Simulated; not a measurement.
# Ionisation potential and electron affinity of In2Se3 (layers cut from the bulk crystal), part 2 of 2

How far do hybrids and GW move each band edge of In2Se3 (layers cut from the bulk crystal) on an absolute scale?

Density functionals and G0W0, plane waves, PAW, Coulomb interaction cut off across the vacuum. Known limits of the many-body steps: not at the basis limit; coarse mesh for a sheet; no spin-orbit coupling.

So far. Step 3 (r2SCAN, 6×6×1 mesh): The gap stands +0.29 eV against PBE. Step 4 (HSE06, 6×6×1 mesh): The gap stands +0.59 eV against PBE.

### Step 5. G0W0@PBE, 168 bands, 6×6×1 mesh

Now the one-shot GW correction: screening in the RPA, then the self-energy of the levels asked for.

This step: G0W0 on PBE, plane waves, PAW.

The input, input.yaml:

```yaml
crystal:
  lattice:
    - [3.964323945, 0.0008273117, 0.0]
    - [-1.9830464137, 3.4329536581, 0.0]
    - [0.0, 0.0, 36.1]
  atoms:
    - { symbol: Se, position: [0.3359206535, 0.6692659313, 0.4108861016] }
    - { symbol: In, position: [0.669242487, 0.335924984, 0.4484169093] }
    - { symbol: Se, position: [0.002670878, 0.002662688, 0.5] }
    - { symbol: In, position: [0.336099269, 0.669400392, 0.5515830907] }
    - { symbol: Se, position: [0.6694211025, 0.3360594447, 0.5891138984] }
  periodic: [true, true, false]
kpoints:
  mp_grid: { grid: [6, 6, 1] }
hamiltonian:
  xc: pbe
scf:
  occupations: { method: fixed }
gw:
  n_empty_bands: 131
  ecut_chi: 24.0
  qp_bands: [v2, c2]
  qp_kpoints: band_edges
  screening: { model: contour_deformation }
```

On the command line:

```bash
> dft run input.yaml --threads 3 --pin off --max-ram 92160MiB --backend cuda --events-out ev --progress --plain --runs-dir out --devices 1 --max-vram 13GiB  # rebuilt from the run's record
```

Numbers of over 12 decimals in the logs are rounded to 6 here.

What it wrote:

```text
GPUs: using 1 of 1 available (devices: 1).
[...]
GPU FFT provider: cuFFT
GPU libraries: cuBLAS 13.8.2, cuFFT 12.4.0, cuSOLVER 12.3.4
Crystal: 5 atoms, lattice volume = 491.356 Å³
Basis set: ecut = 420 eV, 9721 PW (Γ)
Bands: 45, of which v1, the nominal top of the filled ones, is band 37 counted from 1 (36 counted from 0)
Symmetry: 2 space group operations
[...]
k-points: 20 of 36
[...]
18    39     -3.1855   -10.6500    -2.9503   -14.7530  0.7028    -2.1721    -2.0329  root ?
    19    36     -6.4663   -17.3699     2.4094   -14.9348  0.6846    -6.4920    -6.4919  root
    19    37     -6.3777   -17.7532     2.2809   -15.4983  0.6940    -6.3517    -6.3516  root
    19    38     -5.6890   -10.5577    -2.0440   -13.2553  0.7194    -4.9873    -5.0354  root ?
    19    39     -3.3601    -9.7522    -3.0231   -13.8884  0.7088    -2.4032    -2.2471  root ?
[key lines of the parts left out:]
SCF converged after 7 iterations
Free energy (F): -27605.296868 eV
Fermi energy:    -6.157010 eV
```

Run time: 42 s. Hardware: 1 × NVIDIA H100 80GB HBM3 (shared by 6 runs) with 3 threads of AMD EPYC 7R13 (Zen 3), shared host; peak memory 1.8 GiB; 62 s of CPU time.

This step gave:

```yaml
bands_summed: 168
plane_waves_in_the_screening_matrix: 143
g0w0_gap_on_the_mesh: 1.055 eV
k_of_the_valence_top: 0, 0.1667, 0
k_of_the_conduction_bottom: -0.5, 0, 0
starting_gap_on_the_mesh: 0.4676 eV
least_direct_g0w0_gap_on_the_computed_points: 1.316 eV
```

The gap on the mesh goes from 0.47 eV to 1.06 eV, a correction of +0.59 eV. The program marks an edge row as in doubt. Between the two edge states, bare exchange in place of the xc potential would open the gap by 4.86 eV, and correlation takes back 4.27 eV.

### Step 6. G0W0@PBE, 408 bands, 6×6×1 mesh

Another rung: the empty bands reach about as high as the screening cutoff, so the two stay in balance.

Changes to input.yaml since step 5:

```diff
@@ -19,4 +19,4 @@
 gw:
-  n_empty_bands: 131
-  ecut_chi: 24.0
+  n_empty_bands: 371
+  ecut_chi: 48.0
   qp_bands: [v2, c2]
```

What it wrote:

```text
GPUs: using 1 of 1 available (devices: 1).
[...]
GPU FFT provider: cuFFT
GPU libraries: cuBLAS 13.8.2, cuFFT 12.4.0, cuSOLVER 12.3.4
Crystal: 5 atoms, lattice volume = 491.356 Å³
Basis set: ecut = 420 eV, 9721 PW (Γ)
Bands: 45, of which v1, the nominal top of the filled ones, is band 37 counted from 1 (36 counted from 0)
Symmetry: 2 space group operations
[...]
k-points: 20 of 36
[...]
18    39     -3.1855   -10.6500    -3.5415   -14.7530  0.6982    -2.5567    -2.6241  root ?
    19    36     -6.4663   -17.3699     2.1863   -14.9348  0.6773    -6.7232    -6.7151  root
    19    37     -6.3777   -17.7532     2.0405   -15.4983  0.6872    -6.5976    -6.5921  root
    19    38     -5.6890   -10.5577    -2.3442   -13.2553  0.7141    -5.3166    -5.3355  root
    19    39     -3.3601    -9.7522    -3.5998   -13.8884  0.7043    -2.7664    -2.8238  root ?
[key lines of the parts left out:]
SCF converged after 7 iterations
Free energy (F): -27605.296868 eV
Fermi energy:    -6.157010 eV
```

The job ended after 2 min (1 × NVIDIA H100 80GB HBM3 (shared by 6 runs) with 3 threads; peak memory 3 GiB).

This step gave:

```
bands summed                                 : 408
plane waves in the screening matrix          : 365
G0W0 gap on the mesh                         : 1.011 eV
k of the valence top                         : 0, 0.1667, 0
k of the conduction bottom                   : -0.5, 0, 0
starting gap on the mesh                     : 0.4676 eV
least direct G0W0 gap on the computed points : 1.256 eV
```

Against the run with 6×6×1 mesh, 131 empty bands, screening to 24 eV, the gap moves by −0.04 eV.

### Step 7. G0W0@PBE, 835 bands, 6×6×1 mesh

Changes to input.yaml since step 6:

```diff
@@ -18,5 +18,6 @@
   occupations: { method: fixed }
+  convergence: { dr2_threshold: 1.0e-10 }
 gw:
-  n_empty_bands: 371
-  ecut_chi: 48.0
+  n_empty_bands: 798
+  ecut_chi: 80.0
   qp_bands: [v2, c2]
```

What it wrote:

```text
GPUs: using 1 of 1 available (devices: 1).
[...]
GPU FFT provider: cuFFT
GPU libraries: cuBLAS 13.8.2, cuFFT 12.4.0, cuSOLVER 12.3.4
Crystal: 5 atoms, lattice volume = 491.356 Å³
Basis set: ecut = 420 eV, 9721 PW (Γ)
Bands: 45, of which v1, the nominal top of the filled ones, is band 37 counted from 1 (36 counted from 0)
Symmetry: 2 space group operations
[...]
k-points: 20 of 36
[...]
1    39     -3.3724   -10.3144    -3.6278   -14.2886  0.7053    -3.0107    -3.0261  root
[...]
19    36     -6.4663   -17.3700     1.9996   -14.9348  0.6724    -6.9398    -6.9019  root
    19    37     -6.3777   -17.7532     1.8370   -15.4983  0.6824    -6.8262    -6.7956  root
    19    38     -5.6890   -10.5577    -2.5302   -13.2553  0.7112    -5.5190    -5.5216  root
    19    39     -3.3601    -9.7522    -3.7867   -13.8884  0.7034    -2.9926    -3.0106  root
[key lines of the parts left out:]
SCF converged after 10 iterations
Free energy (F): -27605.296869 eV
Fermi energy:    -6.157001 eV
```

It took 4.3 min on 1 × NVIDIA H100 80GB HBM3 (shared by 6 runs) with 3 threads; peak memory 6.3 GiB.

Numbers from this step:

* bands summed: 835
* plane waves in the screening matrix: 767
* G0W0 gap on the mesh: 1.038 eV
* k of the valence top: 0, 0.1667, 0
* k of the conduction bottom: -0.5, 0, 0
* starting gap on the mesh: 0.4677 eV
* least direct G0W0 gap on the computed points: 1.274 eV

Against the run with 6×6×1 mesh, 371 empty bands, screening to 48 eV, the gap moves by +0.03 eV.

### Step 8. Edges on one scale

Energies in eV below the vacuum level of the top face. Times are wall times on 1 × NVIDIA H100 80GB HBM3 (shared by 6 runs) with 3 threads of AMD EPYC 7R13 (Zen 3), shared host, good to a factor of about two.

```tsv
level	mesh	ionisation potential	electron affinity	difference	time
PBE	6×6×1	6.15	5.69	0.46	14 s
r2SCAN	6×6×1	6.53	5.78	0.76	16 s
HSE06	6×6×1	6.77	5.71	1.06	88 s
G0W0@PBE, 168 bands	6×6×1	6.09	5.04	1.06	42 s
G0W0@PBE, 408 bands	6×6×1	6.35	5.34	1.01	2 min
G0W0@PBE, 835 bands	6×6×1	6.56	5.52	1.04	4.3 min
```

### Step 9. Results

```yaml
pbe: IP 6.15 eV, EA 5.69 eV
r2scan: IP 6.53 eV, EA 5.78 eV
hse06: IP 6.77 eV, EA 5.71 eV
g0w0_pbe_835_bands_short_of_the_band_limit: IP 6.56 eV, EA 5.52 eV
estimated_g0w0_limit: IP 6.76 eV, EA 5.70 eV
known_limits: not at the basis limit; coarse mesh for a sheet; no spin-orbit coupling
```

From 168 to 835 bands the ionisation potential grows by +0.47 eV while the gap changes by −0.02 eV. A line in one over the bands estimates limits of 6.76 eV and 5.70 eV; the pair below gives 6.53 eV for the first, so the estimate is still climbing and is likely low. Against PBE, G0W0 at that limit moves the valence edge by −0.61 eV and the conduction edge by −0.01 eV. Absolute G0W0 levels, the valence edge above all, usually converge more slowly with bands than the gap, and all values hold for this one mesh. The mesh in the plane is coarse for a sheet; gap and any exciton binding can still move on denser ones. The many-body steps are scalar-relativistic: spin-orbit coupling is not in them. The program marks a band-edge row as in doubt, so the gap is less sure than its digits.

[Paths, hosts, dates, memory and timing lines, banners, echoed tables and standing remarks are left out of the program output.]

[Logs are printed without paths, hosts, clocks, repeated set-up lines and the standing remarks that a program may print on its own settings, such as how far it seeks lower states.]

[Runs of the session that timed out or met a known fault of the program may be left out.]

[Cells called generated may have been cut or substituted from an entry of the Crystallography Open Database or the Materials Project.]

[Hosts, paths, dates, database ids (printed as entryN), source tags and the programs' standing remarks are cut or masked in the printed files.]
